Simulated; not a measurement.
# CdCl2 (model structure): what the settings do to the optical spectrum, part 2 of 2

Settings are changed, step by step, from a base run on CdCl2 (model structure). The structure is a model built here, which may or may not match a known phase.

DFT, PBE, plane-wave PAW, default files, scalar-relativistic, independent-particle optical response without local fields.

So far. Step 5 (Hybrid HSE06): Against “PBE on a coarse mesh, 6×6×1”: The static polarisability goes from 0.902 to 0.678 Å and the least direct gap goes from 3.64 to 5.06 eV, at 101 times that run's time. Step 6 (Sum at the mesh points, 12×12×1): The static polarisability stays at 1.04 Å and the least direct gap stays at 3.65 eV, in 56 % of the base run's time.

In doubt: masses and optical values from hybrid runs of this build are listed as unsure, which bears on optical spectra.

## (7) A changed input

In this try the input is made faulty on purpose, to show what that does.

Contents of input.yaml:

```yaml
crystal:
  lattice:
    - [4.0747388429, 0.0, 0.0]
    - [0.0, 4.0747388429, 0.0]
    - [0.0, 0.0, 17.93]
  atoms:
    - { symbol: Cd, position: [0.0, 0.0, 0.5] }
    - { symbol: Cl, position: [0.5, 0.0, 0.5816279707] }
    - { symbol: Cl, position: [0.0, 0.5, 0.4183720293] }
kpoints:
  mp_grid: { grid: [7, 7, 1] }
scf:
  occupations: { method: fixed }
  max_iter: 60
hamiltonian:
  xc: pbe
  pseudopotentials: { kind: paw }
output:
  optics:
    e_range: [0, 10]
    de: 0.05
    sigma: "0.1 ev"
    nscf_kmesh: { grid: [12, 12, 1] }
    bands: { spectra_wanted_up_to: 10 }
```

Started as:

```sh
$ dft run input.yaml --threads 4 --pin off --max-ram 8192MiB --backend cpu --events-out ev --progress --plain --runs-dir out
```

Numbers of over 12 decimals in the logs are rounded to 6 here.

What it wrote:

```text
Error: YAML parse error: error: line 22 column 12: unknown unit factor `ev` — a unit is read by its exact case: `eV` is a unit here, `ev` is not
  --> <input>:22:12
   |
20 |     e_range: [0, 10]
21 |     de: 0.05
22 |     sigma: "0.1 ev"
   |            ^ unknown unit factor `ev` — a unit is read by its exact case: `eV` is a unit here, `ev` is not
23 |     nscf_kmesh: { grid: [12, 12, 1] }
24 |     bands: { spectra_wanted_up_to: 10 }
   |
```

The job ended after 0.04 s (4 threads of AMD EPYC 7R43, shared host; peak memory 0.03 GiB).

The run ended with an error.

The program's message: “Error: YAML parse error: error: line 22 column 12: unknown unit factor `ev` — a unit is read by its exact case: `eV` is a unit here, `ev` is not”

The change that led to it: output.optics.sigma = "0.1 ev".

The cure is to go back to the base run's input.

## (8) Functional PBEsol

Another local or semilocal functional on the same cell shows how much of the result is the choice of functional.

This step: DFT, PBEsol, plane-wave PAW, default files, scalar-relativistic, independent-particle optical response without local fields.

Edit input.yaml of step 7 so:

```diff
@@ -13,5 +13,4 @@
   occupations: { method: fixed }
-  max_iter: 60
 hamiltonian:
-  xc: pbe
+  xc: pbesol
   pseudopotentials: { kind: paw }
@@ -21,3 +20,3 @@
     de: 0.05
-    sigma: "0.1 ev"
+    sigma: 0.05
     nscf_kmesh: { grid: [12, 12, 1] }
```

What it wrote:

```text
[...]
Crystal: 3 atoms, lattice volume = 297.701 Å³
Basis set: ecut = 420 eV, 5851 PW (Γ)
Bands: 21, of which v1, the nominal top of the filled ones, is band 17 counted from 1 (16 counted from 0)
[...]
k-points: 10 of 49
[...]
SCF 1 converged in 9 iterations: F = -10308.644620 eV  dr2 = 2.80e-12
[...]
SCF converged after 9 iterations
Free energy (F): -10308.644620 eV
[...]
Fermi energy:    -5.006217 eV
[...]
(head of the table of spectra)
# eps_inf(xx yy zz) = 1.745704 1.745704 1.714789
# eps_inf_bands = all
# eps_inf_summed_bands(xx yy zz) = 1.669239 1.669239 1.639576
# eps_inf_completed(xx yy zz) = 1.745704 1.745704 1.714789
# k_sum = mesh_cells
# eps2_relative_error = 0.0018
# eps_inf_relative_error = 0.0062
# f_sum_n_eff(xx yy zz) = 11.981872 11.981872 12.088210 of n_electrons = 34.000000
# f_sum_n_eff_momentum_only(xx yy zz) = 13.182163 13.182163 13.506273
# n_bands = 37
# n_bands_set_by = photon_energy
# valid_up_to_ev = 13.928072
# evaluated_top_ev = 116.000000
# all_electron_strengths = true
# band_completion = completed
# lanczos_steps = 11
# wanted_up_to_ev = 10.000000
# change_inside_cells = 0.0022 (estimated)
```

It took 40 s on 4 threads; peak memory 0.96 GiB; 2.5 min of CPU time.

Read-outs, printed or worked out from the files:

```
static polarisability along x                         : 1.064 Å
onset (0.5 % absorbance, or the direct gap if higher) : 3.573 eV
strongest absorbance peak                             : 8.028 eV
peak absorbance                                       : 12.50 %
least direct gap on the mesh                          : 3.573 eV
electrons in the f-sum                                : 11.98
```

The absorbance of the free sheet has structure finer than the step of the table below, so its rows give means over 0.25 eV, whole bins alone (the curve runs from 0 to 10 eV). Peaks (eV: height): base run 5.400: 7.55, 6.950: 5.17, 8.100: 12.3, 8.650: 9.48; functional PBEsol 5.300: 7.87, 6.900: 5.60, 8.050: 12.3, 8.600: 9.43, 9.950: 10.5.

The runs together. Table of absorbance of the free sheet by photon energy; means over each step:

```tsv
photon energy (eV)	base run (%)	functional PBEsol (%)
3.25	0	0
3.50	0.0663	0.343
3.75	1.31	1.47
4.00	1.42	1.43
4.25	1.39	1.39
4.50	1.55	1.77
4.75	2.37	2.38
5.00	2.64	2.96
5.25	4.81	5.89
5.50	5.29	4.36
5.75	3.16	2.94
6.00	2.62	2.60
6.25	2.79	2.84
6.50	2.56	2.46
6.75	2.62	2.98
7.00	3.92	3.82
7.25	2.99	3.07
7.50	4.04	4.96
7.75	6.90	7.63
8.00	9.61	10.7
8.25	9.31	8.22
8.50	6.22	7.33
8.75	8.41	8.15
9.00	7.65	7.15
9.25	4.73	4.93
9.50	6.91	7.04
9.75	7.83	8.34
```

The static polarisability goes from 1.04 to 1.06 Å, the least direct gap goes from 3.65 to 3.57 eV, the onset goes from 3.65 to 3.57 eV and the strongest peak goes from 8.12 to 8.03 eV, at about the same cost.

## (9) Cost and result

Missteps, static runs and runs along another axis are left out of this table.

Times are for 4 threads of AMD EPYC 7R43, shared host. The runs compared:

```tsv
no.	run	static polarisability along x (Å)	least direct gap on the mesh (eV)	time	memory (GiB)
1	spectrum	1.040	3.646	32 s	0.92
2	PBE on a coarse mesh, 6×6×1 (k not converged)	0.9017	3.644	3.7 s	0.52
3	hybrid HSE06 (k not converged)	0.6783	5.061	6.3 min	2.8
4	sum at the mesh points, 12×12×1 (k not converged)	1.039	3.646	18 s	0.80
5	functional PBEsol	1.064	3.573	40 s	0.96
```

## (10) Summary of results

- static polarisability along x: 1.04 Å
- onset (0.5 % absorbance, or the direct gap if higher): 3.65 eV
- strongest absorbance peak: 8.12 eV
- peak absorbance: 12.5 %

**Reading.** The static polarisability, missteps apart, moves most in “hybrid HSE06, against PBE on a coarse mesh, 6×6×1” (-25 %), “PBE on a coarse mesh, 6×6×1” (-13 %) and “functional PBEsol” (+2 %). It changes by under 1 % in “sum at the mesh points, 12×12×1”. In the base run the highest peak of the absorbance is 12.5 % of normally incident light, at 8.12 eV (E ∥ x, up to 10 eV). Across the runs of step 9 the static polarisability along x runs from 0.678 Å (hybrid HSE06 (k not converged)) to 1.06 Å (functional PBEsol), while the wall time spans a factor of 101. Excitons and phonon-assisted transitions are missing, and so are local fields; PBE gaps are as a rule too small, which pulls the onset down and the polarisability up. In the base run ε includes the program's bounded estimate of what the bands above those summed add. In the base run the cell is 17.9 Å high, and the in-plane polarisability is (ε − 1) times that height over 4π; a run in another cell uses its own height.

[Logs are printed without paths, hosts, clocks, repeated set-up lines and the standing remarks that a program may print on its own settings, such as how far it seeks lower states.]

[Hosts, paths, dates, database ids (printed as entryN), source tags and the programs' standing remarks are cut or masked in the printed files.]
